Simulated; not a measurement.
# The vacancy V_N in AlN (F-43m) at charge +3

One charge state (+3) of a vacancy in AlN (F-43m), run in a cell of 54 host atoms with 1 N taken out.

Main program and level: unnamed code; plane-wave PAW DFT, r2SCAN; relaxation and single points of a defect supercell at fixed charge in a uniform background.

## 1. Starting point

The cell holds 53 atoms: 27 Al and 26 N. Cell: a = 8.991 Å, b = 8.991 Å, c = 8.991 Å, α = 60.0°, β = 60.0°, γ = 60.0°. It derives from AlN (space group F-43m). Nearest the centre at fractional (0.417, 0.417, 0.417): Al32 at 1.84 Å, Al28 at 1.84 Å, Al27 at 1.84 Å, Al44 at 1.84 Å, N24 at 3.00 Å, N16 at 3.00 Å, N10 at 3.00 Å, N12 at 3.00 Å. The cell carries charge +3.

Structure file:

```xyz
53
Lattice="0.0000 6.3576 6.3576 6.3576 0.0000 6.3576 6.3576 6.3576 0.0000" Properties=species:S:1:pos:R:3 pbc="T T T"
Al    0.0000    0.0000    0.0000
N     1.0596    1.0596    1.0596
Al    2.1192    2.1192    0.0000
N     3.1788    3.1788    1.0596
Al    4.2384    4.2384    0.0000
N     5.2980    5.2980    1.0596
Al    2.1192    0.0000    2.1192
N     3.1788    1.0596    3.1788
Al    4.2384    2.1192    2.1192
N     5.2980    3.1788    3.1788
Al    6.3576    4.2384    2.1192
N     7.4172    5.2980    3.1788
Al    4.2384    0.0000    4.2384
N     5.2980    1.0596    5.2980
Al    6.3576    2.1192    4.2384
N     7.4172    3.1788    5.2980
Al    8.4768    4.2384    4.2384
N     9.5363    5.2980    5.2980
Al    0.0000    2.1192    2.1192
N     1.0596    3.1788    3.1788
Al    2.1192    4.2384    2.1192
N     3.1788    5.2980    3.1788
Al    4.2384    6.3576    2.1192
N     5.2980    7.4172    3.1788
Al    2.1192    2.1192    4.2384
N     3.1788    3.1788    5.2980
Al    4.2384    4.2384    4.2384
Al    6.3576    6.3576    4.2384
N     7.4172    7.4172    5.2980
Al    4.2384    2.1192    6.3576
N     5.2980    3.1788    7.4172
Al    6.3576    4.2384    6.3576
N     7.4172    5.2980    7.4172
Al    8.4768    6.3576    6.3576
N     9.5363    7.4172    7.4172
Al    0.0000    4.2384    4.2384
N     1.0596    5.2980    5.2980
Al    2.1192    6.3576    4.2384
N     3.1788    7.4172    5.2980
Al    4.2384    8.4768    4.2384
N     5.2980    9.5363    5.2980
Al    2.1192    4.2384    6.3576
N     3.1788    5.2980    7.4172
Al    4.2384    6.3576    6.3576
N     5.2980    7.4172    7.4172
Al    6.3576    8.4768    6.3576
N     7.4172    9.5363    7.4172
Al    4.2384    4.2384    8.4768
N     5.2980    5.2980    9.5363
Al    6.3576    6.3576    8.4768
N     7.4172    7.4172    9.5363
Al    8.4768    8.4768    8.4768
N     9.5363    9.5363    9.5363
```

The host's dielectric constants go in as inputs: 4.64 for the electrons alone, 8.51 with the ions, computed on the host (DFPT, PBEsol, on the r2SCAN cell), and a cell off the functional's own equilibrium shifts the ionic part.

The relaxed host is scaled by −3.0 % along all axes; the dielectric constants are those of the unstrained host.

The cell's shortest repeat is 9.0 Å.

## 2. Relaxing the atoms, r2SCAN

Random displacements of about 0.05 Å break the site symmetry at the start, so that the relaxation can reach a distorted minimum if there is one. Forces are taken at one point at (¼, ¼, ¼). The cell holds 3 electrons fewer than the neutral one, with a uniform background that keeps it neutral on the whole.

The input, qp3.relax/input.yaml:

```yaml
crystal:
  lattice:
    - [0.0, 2.11918806, 2.11918806]
    - [2.11918806, 0.0, 2.11918806]
    - [2.11918806, 2.11918806, 0.0]
  atoms:
    - { symbol: Al, position: [0.0, 0.0, 0.0] }
    - { symbol: "N", position: [0.25, 0.25, 0.25] }
  supercell: [3, 3, 3]
  defects: [{ vacancy: 27 }]
total_charge: 3
basis:
  ecutwfc: 500
  xc_grid: 2
hamiltonian:
  xc: r2scan
  pseudopotentials: { kind: paw, paw: { folder: soft_1 } }
kpoints:
  mp_grid: { grid: [1, 1, 1], shift: [0.25, 0.25, 0.25] }
scf:
  occupations: { method: fixed }
  max_iter: 100
output:
  forces: true
  charged_corrections: { epsilon: 4.64, static_epsilon: 8.51 }
relax:
  f_tol: 0.02
  max_steps: 80
  random_displacement: { amplitude: 0.05, seed: 7206 }
checkpoint:
  write: "../qp3.relax.run"
  compress: false
  write_wavefunctions: true
  write_every: 100000
```

Run with:

```bash
$ dft run input.yaml --threads 4 --pin off --max-ram 7536MiB --backend cpu --events-out ev --progress --plain --runs-dir out
```

Numbers of over 12 decimals in the logs are rounded to 6 here.

The program printed:

```text
[... repeated set-up lines and file paths are left out, and long positions are rounded to six places ...]
Engine: dft, aarch64-unknown-linux-gnu
Pseudopotentials: kind: paw
Pseudopotential: Al, paw, valence charge 3, recommended cutoff 500 eV (meta_gga), soft_1/Al.paw
Pseudopotential: N, paw, valence charge 5, recommended cutoff 500 eV (meta_gga), soft_1/N.paw
Functional definition: r2SCAN
  parameter k0 = 0.174
  parameter k1 = 0.065
  parameter a1 = 4.9479
  exchange = r2scan_x(k0 = k0, k1 = k1, a1 = a1)
  correlation = r2scan_c
Crystal: 53 atoms, lattice volume = 513.928 Å³
Basis set: ecut = 500 eV, 13107 PW (Γ), exchange–correlation on 144×144×144 points (8 copies of the dense FFT grid, shifted against one another)
Bands: 157, of which v1, the nominal top of the filled ones, is band 104 counted from 1 (103 counted from 0)
Symmetry: 1 space group operations
k-points: 1
Non-local potential: Al, projectors of the file, l = 0: 2, l = 1: 2, l = 2: 1
Non-local potential: N, projectors of the file, l = 0: 2, l = 1: 2, l = 2: 1
PAW form: soft (Blöchl's): semilocal exchange-correlation on the pseudo side does not see the compensation charge
PAW frozen core: Al, regenerated for the run's functional (the file was generated under x = pbe(κ = 0.804, μ = 0.219515), c = pbe(β = 0.066725))
PAW frozen core: N, regenerated for the run's functional (the file was generated under x = pbe(κ = 0.804, μ = 0.219515), c = pbe(β = 0.066725))
PAW one-centre angular grid: Al, 302 points (default); XC on 160 Gauss nodes
PAW one-centre angular grid: N, 302 points (default); XC on 160 Gauss nodes
Initial density: superposition of atomic densities (chi_scale 0.1, normalization cell, long waves kept (reshape's long-wave potential 0.18 eV rms))
Initial wavefunctions: pseudopotential atomic-orbital guess
Functional: x = r2scan, c = r2scan; τ floored in thin density (d = 2e-4 eV/Å³)
SCF iter   1: F=—  HF=-24741.069671 eV  |F-HF|=—  |Δ(HF+E_count)|=         —  Δρ=1.68e-1  dr2=1.85e2  dr2_τ=1.88e1  ethr=3.10e-3  ⟨swp⟩=4.0  Hψ=516  notcnv=0  defer=50
preconditioner: auto → Resta (q_TF=auto, 2.346 Å⁻¹)  ε∞=3.2  [insulator: Δε(μ)=2.494 eV  Ē_g=16.024 eV  n_scr=112 (ndim 8)  ℏωp=23.6 eV  f_vac=0.000  ε∞_Penn≈3.2]
SCF iter   2: F=—  HF=-24694.487514 eV  |F-HF|=—  |Δ(HF+E_count)|=    4.66e1  Δρ=5.35e-2  dr2=1.23e1  dr2_τ=4.30e0  ethr=3.10e-3  ⟨swp⟩=3.0  Hψ=317  notcnv=0  defer=51
SCF iter   3: F=—  HF=-24696.520206 eV  |F-HF|=—  |Δ(HF+E_count)|=    2.03e0  Δρ=3.47e-2  dr2=5.81e0  dr2_τ=3.68e-1  ethr=3.10e-3  ⟨swp⟩=3.0  Hψ=270  notcnv=0  defer=50
SCF iter   4: F=—  HF=-24697.440874 eV  |F-HF|=—  |Δ(HF+E_count)|=   9.21e-1  Δρ=3.13e-2  dr2=7.90e0  dr2_τ=5.43e-1  ethr=2.79e-3  ⟨swp⟩=2.0  Hψ=190  notcnv=0  defer=51
SCF iter   5: F=—  HF=-24696.777269 eV  |F-HF|=—  |Δ(HF+E_count)|=   6.64e-1  Δρ=1.87e-2  dr2=2.54e0  dr2_τ=1.32e-1  ethr=2.79e-3  ⟨swp⟩=2.0  Hψ=172  notcnv=0  defer=49
SCF iter   6: F=—  HF=-24696.612826 eV  |F-HF|=—  |Δ(HF+E_count)|=   1.64e-1  Δρ=1.39e-2  dr2=3.14e0  dr2_τ=3.40e-2  ethr=1.22e-3  ⟨swp⟩=2.0  Hψ=112  notcnv=0  defer=49
SCF iter   7: F=—  HF=-24696.634350 eV  |F-HF|=—  |Δ(HF+E_count)|=   2.15e-2  Δρ=1.14e-2  dr2=8.43e-1  dr2_τ=4.46e-2  ethr=1.22e-3  ⟨swp⟩=2.0  Hψ=113  notcnv=0  defer=51
SCF iter   8: F=—  HF=-24696.556313 eV  |F-HF|=—  |Δ(HF+E_count)|=   7.80e-2  Δρ=8.63e-3  dr2=4.42e-1  dr2_τ=1.84e-2  ethr=4.05e-4  ⟨swp⟩=2.0  Hψ=167  notcnv=0  defer=51
SCF iter   9: F=—  HF=-24696.534998 eV  |F-HF|=—  |Δ(HF+E_count)|=   2.13e-2  Δρ=4.57e-3  dr2=9.30e-2  dr2_τ=5.66e-3  ethr=2.13e-4  ⟨swp⟩=1.0  Hψ=111  notcnv=0  defer=49
[...]
SCF iter  91: F=—  HF=-24696.521415 eV  |F-HF|=—  |Δ(HF+E_count)|=   4.18e-4  Δρ=1.02e-2  dr2=2.86e-1  dr2_τ=8.08e-3  ethr=9.32e-7  ⟨swp⟩=1.0  Hψ=111  notcnv=0  defer=46  recentre
[...]
SCF iter  94: F=—  HF=-24696.520994 eV  |F-HF|=—  |Δ(HF+E_count)|=   7.72e-6  Δρ=1.52e-3  dr2=6.29e-3  dr2_τ=1.79e-4  ethr=9.32e-7  ⟨swp⟩=1.0  Hψ=111  notcnv=0  defer=46
SCF iter  95: F=—  HF=-24696.521001 eV  |F-HF|=—  |Δ(HF+E_count)|=   6.60e-6  Δρ=1.52e-3  dr2=6.27e-3  dr2_τ=1.78e-4  ethr=9.32e-7  ⟨swp⟩=1.0  Hψ=111  notcnv=0  defer=46
SCF iter  96: F=—  HF=-24696.521000 eV  |F-HF|=—  |Δ(HF+E_count)|=   8.79e-7  Δρ=1.55e-3  dr2=6.69e-3  dr2_τ=1.90e-4  ethr=9.32e-7  ⟨swp⟩=1.0  Hψ=111  notcnv=0  defer=46
SCF iter  97: F=—  HF=-24696.520995 eV  |F-HF|=—  |Δ(HF+E_count)|=   4.60e-6  Δρ=1.55e-3  dr2=6.67e-3  dr2_τ=1.90e-4  ethr=9.32e-7  ⟨swp⟩=1.0  Hψ=111  notcnv=0  defer=46
SCF iter  98: F=—  HF=-24696.521000 eV  |F-HF|=—  |Δ(HF+E_count)|=   4.92e-6  Δρ=1.61e-3  dr2=7.17e-3  dr2_τ=2.04e-4  ethr=9.32e-7  ⟨swp⟩=1.0  Hψ=272  notcnv=0
SCF iter  99: F=—  HF=-24696.523264 eV  |F-HF|=—  |Δ(HF+E_count)|=   2.26e-3  Δρ=1.20e-2  dr2=4.15e-1  dr2_τ=1.21e-2  ethr=9.32e-7  ⟨swp⟩=1.0  Hψ=272  notcnv=0  recentre
SCF iter 100: F=—  HF=-24696.521060 eV  |F-HF|=—  |Δ(HF+E_count)|=   2.20e-3  Δρ=1.19e-2  dr2=4.36e-1  dr2_τ=1.23e-2  ethr=9.32e-7  ⟨swp⟩=1.0  Hψ=272  notcnv=0
Error: did not converge after 100 iterations: dr2 = 4.36e-1 (threshold 1.00e-5), under the density mixer `msr1`, which `scf.mixing.algorithm: auto` chose by the deck's other keys (type `scf.mixing.algorithm: msr1` to keep it); [...]
```

The job ended after 48 s (4 threads of Arm Neoverse V2, shared host; peak memory 1 GiB).

In the SCF lines HF is the Harris–Foulkes energy and dr2 the Hartree energy of the density residual, in eV; the loop may stop once dr2 is under the threshold and the program's other checks hold. Hψ counts applications of the Hamiltonian.

Residual by cycle:

cycle, log10 residual and a bar from the least value:
```
        1        2.3 ##############################
       10       -1.0 ########
       19       -0.7 #########
       28       -2.1 
       37       -2.1 
       46       -0.5 ###########
       55       -0.4 ############
       64       -0.5 ###########
       73       -2.1 
       82       -2.0 #
       91       -0.5 ###########
      100       -0.4 ############
```

No converged result was reached; the numbers in the log don't describe the system.

After 100 cycles the residual stands at 0.44, against 0.0067 at cycle 51 and a least value of 0.0019. The cap of 100 cycles in the input ended the loop.

The program's message: “Error: did not converge after 100 iterations: dr2 = 4.36e-1 (threshold 1.00e-5), under the density mixer `msr1`, which `scf.mixing.algorithm: auto` chose by the deck's other keys (type `scf.mixing.alg …”

## 3. Relaxation

Each atom starts 0.05 Å or so off its site in a random direction: a symmetric start keeps its symmetry, and would miss off-centre moves and Jahn–Teller distortions. Forces are taken at one point at (¼, ¼, ¼). The cell holds 3 electrons fewer than the neutral one, with a uniform background that keeps it neutral on the whole.

The mend: a small smearing, so that levels that cross can share an electron.

qp3.relax_smeared/input.yaml, as its differences from qp3.relax/input.yaml of step 2:

```diff
@@ -20,3 +20,3 @@
 scf:
-  occupations: { method: fixed }
+  occupations: { method: fermi_dirac, width: 0.01 }
   max_iter: 100
@@ -30,3 +30,3 @@
 checkpoint:
-  write: "../qp3.relax.run"
+  write: "../qp3.relax_smeared.run"
   compress: false
```

The program printed:

```text
[...]
Crystal: 53 atoms, lattice volume = 513.928 Å³
Basis set: ecut = 500 eV, 13107 PW (Γ), exchange–correlation on 144×144×144 points (8 copies of the dense FFT grid, shifted against one another)
Bands: 157, of which v1, the nominal top of the filled ones, is band 104 counted from 1 (103 counted from 0)
Symmetry: 1 space group operations
k-points: 1
[...]
SCF iter   1: F=—  HF=-24741.070067 eV  |F-HF|=—  |Δ(HF+E_count)|=         —  Δρ=1.68e-1  dr2=1.85e2  dr2_τ=1.88e1  ethr=3.10e-3  ⟨swp⟩=6.0  Hψ=690  notcnv=0  defer=25
[...]
SCF iter  16: F=-24696.542577 eV  HF=-24696.542583 eV  |F-HF|=5.69e-6  |Δ(HF+E_count)|=   1.75e-6  Δρ=2.87e-5  dr2=7.52e-6  dr2_τ=6.45e-7  ethr=4.81e-9  ⟨swp⟩=2.0  Hψ=378  notcnv=0
SCF 1 converged in 16 iterations: F = -24696.542577 eV  dr2 = 7.52e-6
[...]
relax step   1: F+E_penalty+E_count = -24696.54257741 eV  Δ(F+E_penalty+E_count) = +0.000e0 eV  max|allowed force component| = 2.384e0 eV/Å  Δτ_max = 0.0000 Å  (16 SCF iters, dr2 threshold 1.00e-5 eV, accepted)
[... the SCF cycles and remarks between the steps are left out from here to the last step ...]
relax step   2: F+E_penalty+E_count = -24697.69237203 eV  Δ(F+E_penalty+E_count) = -1.150e0 eV  max|allowed force component| = 1.498e0 eV/Å  Δτ_max = 0.0358 Å  (14 SCF iters, dr2 threshold 1.00e-4 eV, accepted)
relax step   3: F+E_penalty+E_count = -24698.31707338 eV  Δ(F+E_penalty+E_count) = -6.247e-1 eV  max|allowed force component| = 3.625e-1 eV/Å  Δτ_max = 0.0470 Å  (12 SCF iters, dr2 threshold 1.00e-4 eV, accepted)
relax step   4: F+E_penalty+E_count = -24698.43012933 eV  Δ(F+E_penalty+E_count) = -1.131e-1 eV  max|allowed force component| = 4.772e-1 eV/Å  Δτ_max = 0.0545 Å  (14 SCF iters, dr2 threshold 8.21e-6 eV, accepted)
relax step   5: F+E_penalty+E_count = -24698.60674364 eV  Δ(F+E_penalty+E_count) = -1.766e-1 eV  max|allowed force component| = 6.256e-1 eV/Å  Δτ_max = 0.0555 Å  (13 SCF iters, dr2 threshold 1.42e-5 eV, accepted)
relax step   6: F+E_penalty+E_count = -24699.09749567 eV  Δ(F+E_penalty+E_count) = -4.908e-1 eV  max|allowed force component| = 9.118e-1 eV/Å  Δτ_max = 0.1926 Å  (6 SCF iters, dr2 threshold 1.00e-4 eV, accepted)
relax step   7: F+E_penalty+E_count = -24699.19092265 eV  Δ(F+E_penalty+E_count) = -9.343e-2 eV  max|allowed force component| = 2.396e-1 eV/Å  Δτ_max = 0.0306 Å  (5 SCF iters, dr2 threshold 1.00e-4 eV, accepted)
relax step   8: F+E_penalty+E_count = -24699.20324639 eV  Δ(F+E_penalty+E_count) = -1.232e-2 eV  max|allowed force component| = 1.203e-1 eV/Å  Δτ_max = 0.0261 Å  (5 SCF iters, dr2 threshold 3.96e-6 eV, accepted)
relax step   9: F+E_penalty+E_count = -24699.20907178 eV  Δ(F+E_penalty+E_count) = -5.825e-3 eV  max|allowed force component| = 3.237e-2 eV/Å  Δτ_max = 0.0104 Å  (5 SCF iters, dr2 threshold 9.99e-7 eV, accepted)
SCF iter   1: F=—  HF=-24699.209359 eV  |F-HF|=—  |Δ(HF+E_count)|=         —  Δρ=2.96e-4  dr2=7.29e-4  dr2_τ=5.81e-4  ethr=4.10e-6  ⟨swp⟩=5.0  Hψ=442  notcnv=0  defer=38
[...]
SCF iter   5: F=-24699.209517 eV  HF=-24699.209517 eV  |F-HF|=1.42e-8  |Δ(HF+E_count)|=   3.14e-7  Δρ=2.86e-6  dr2=7.05e-8  dr2_τ=5.10e-9  ethr=4.81e-11  ⟨swp⟩=3.0  Hψ=544  notcnv=0
SCF 10 converged in 5 iterations: F = -24699.209517 eV  dr2 = 7.05e-8
relax step  10: F+E_penalty+E_count = -24699.20951706 eV  Δ(F+E_penalty+E_count) = -4.453e-4 eV  max|allowed force component| = 1.734e-2 eV/Å  Δτ_max = 0.0083 Å  (5 SCF iters, accepted)
NSCF: frozen V_eff on 1 k-points
the band table was solved once a step of the walk had ended and its energy, with any forces and stress, was formed, with the checks that follow a solve (839 applications of the Hamiltonian). They found nothing against the state; [...]
iter 1 solved again at ethr=3.36e-11 eV; its pass at ethr=3.10e-3 eV (dr2=7.00e-8 eV) is discarded
[...]
SCF iter   2: F=-24699.209517 eV  HF=-24699.209517 eV  |F-HF|=3.14e-9  |Δ(HF+E_count)|=  1.02e-10  Δρ=1.47e-6  dr2=2.30e-8  dr2_τ=5.86e-10  ethr=3.36e-11  ⟨swp⟩=3.0  Hψ=359  notcnv=0
SCF 11 converged in 2 iterations: F = -24699.209517 eV  dr2 = 2.30e-8
[...]
SCF converged after 2 iterations
Free energy (F): -24699.209517 eV
[...]
Internal energy: -24699.209517 eV  (E = F + TS)
E sigma→0 (E₀):  -24699.209517 eV
Fermi energy:    8.261311 eV
[...]
--- Forces (eV/Å), atoms counted from 1 ---
  atom   1  Al    -0.00951368    -0.00449452    -0.01121528
  atom   2  N     -0.00124228    -0.00036886     0.00161752
  [... 7 atoms left out ...]
  atom  10  N     -0.00138579     0.00323833     0.00399321
  [... 11 atoms left out ...]
  atom  22  N      0.00461351    -0.00323762     0.00490899
  [... 3 atoms left out ...]
  atom  26  N      0.00325869     0.00140894    -0.00057864
  atom  27  Al    -0.01124400    -0.01322562    -0.01288773
  atom  28  Al     0.01533645     0.01373341    -0.00694556
  [... 2 atoms left out ...]
  atom  31  N      0.00120569     0.00028136     0.00046168
  atom  32  Al     0.01556956    -0.00635370     0.01523893
  [... 6 atoms left out ...]
  atom  39  N      0.00343172    -0.00115534     0.00305726
  [... 3 atoms left out ...]
  atom  43  N      0.00238412    -0.00030121     0.00049110
  atom  44  Al    -0.00519566     0.01357170     0.01602257
  [... 9 atoms left out ...]
  max |Σ_I F_I| component: 7.07e-3 eV/Å
--- Charged-cell corrections in eV (Makov–Payne, q = +3.000 e, ε = 8.510) ---
  F (periodic)     = -24699.209517  (uncorrected; the corrections below are reported, never added to it)
  E_corr1          = +2.745619  (monopole, q²α_M/2εL)
  F Makov-Payne    = -24696.463898  (F + E_corr1; no measured alignment; for a localised charge, not one spread in a band: unchecked)
  no potential alignment in this run, which stands beside a crystal: run the host's input off dft write-host-input, and read the two finished runs by dft place-levels (neither reads a slab, a wire or a sheet, whose cell leaves a vacuum)
--- Band table (eV) ---
[...]
--- Relaxed structure (10 steps of the walk, 10 accepted, 0 SCFs on fresh bases) ---
  F+E_penalty+E_count = -24699.20951706 eV   max|allowed force component| = 1.734e-2 eV/Å
  atoms:
    - { symbol: Al, position: [0.000427, -0.000472, -0.001033] }
    - { symbol: N, position: [0.084650, 0.083736, 0.083212] }
    [... 7 atoms left out ...]
    - { symbol: N, position: [0.084040, 0.418630, 0.418123] }
    [... 11 atoms left out ...]
    - { symbol: N, position: [0.419577, 0.083044, 0.418132] }
    [... 3 atoms left out ...]
    - { symbol: N, position: [0.419579, 0.418616, 0.082612] }
    - { symbol: Al, position: [0.320028, 0.319040, 0.318587] }
    - { symbol: Al, position: [0.320117, 0.319161, 0.708765] }
    [... 2 atoms left out ...]
    - { symbol: N, position: [0.419576, 0.747554, 0.082276] }
    - { symbol: Al, position: [0.320088, 0.709216, 0.318693] }
    [... 6 atoms left out ...]
    - { symbol: N, position: [0.748487, 0.082756, 0.418141] }
    [... 3 atoms left out ...]
    - { symbol: N, position: [0.748490, 0.418646, 0.082284] }
    - { symbol: Al, position: [0.710166, 0.319172, 0.318697] }
    [... 9 atoms left out ...]
```

Wall time 78 s (4 threads); peak memory 1.1 GiB; 5 min of CPU time.

Relaxation path:

```csv
step,energy less that of the first step (eV),largest force component (eV/Å)
1,0.0000,2.3842
2,-1.1498,1.4979
3,-1.7745,0.3625
4,-1.8876,0.4772
5,-2.0642,0.6256
6,-2.5549,0.9117
7,-2.6483,0.2396
8,-2.6607,0.1203
9,-2.6665,0.0324
10,-2.6669,0.0173
```

The atoms that moved most (Å, from the sites as typed, ahead of the random displacement, the mean shift of all atoms taken out):

```csv
atom,dx,dy,dz,length
Al27,-0.183,-0.183,-0.183,0.317
Al28,0.179,0.179,-0.182,0.312
Al44,-0.182,0.179,0.179,0.311
Al32,0.179,-0.182,0.178,0.311
Al15,-0.001,-0.028,0.001,0.028
Al38,-0.028,-0.001,0.001,0.028
Al30,0.001,-0.028,-0.001,0.028
Al23,0.001,-0.001,-0.028,0.028
```

The largest force component ends at 0.0173 eV/Å, within the tolerance of 0.02 eV/Å. The energy fell by 2.67 eV, counted from the randomly displaced start.

Neighbours of the ideal centre at the end:

```csv
atom,distance (Å)
Al28,2.144
Al27,2.146
Al32,2.148
Al44,2.155
N10,2.975
N22,2.980
N26,2.982
N12,2.982
N16,2.985
N24,2.987
N31,2.991
N29,2.992
N39,2.993
N33,2.994
N43,2.995
N45,2.998
```

[end of part 1 of 2]

[Logs are printed without paths, hosts, clocks, repeated set-up lines and the standing remarks that a program may print on its own settings, such as how far it seeks lower states.]

[Hosts, paths, dates, database ids (printed as entryN), source tags and the programs' standing remarks are cut or masked in the printed files.]

[A defect's name tells the site on which it was built; relaxed atoms can leave that site.]

[For some hosts the program warned that the k-mesh of the response run may be too coarse for force constants and the static dielectric constant; such warnings are not shown here.]
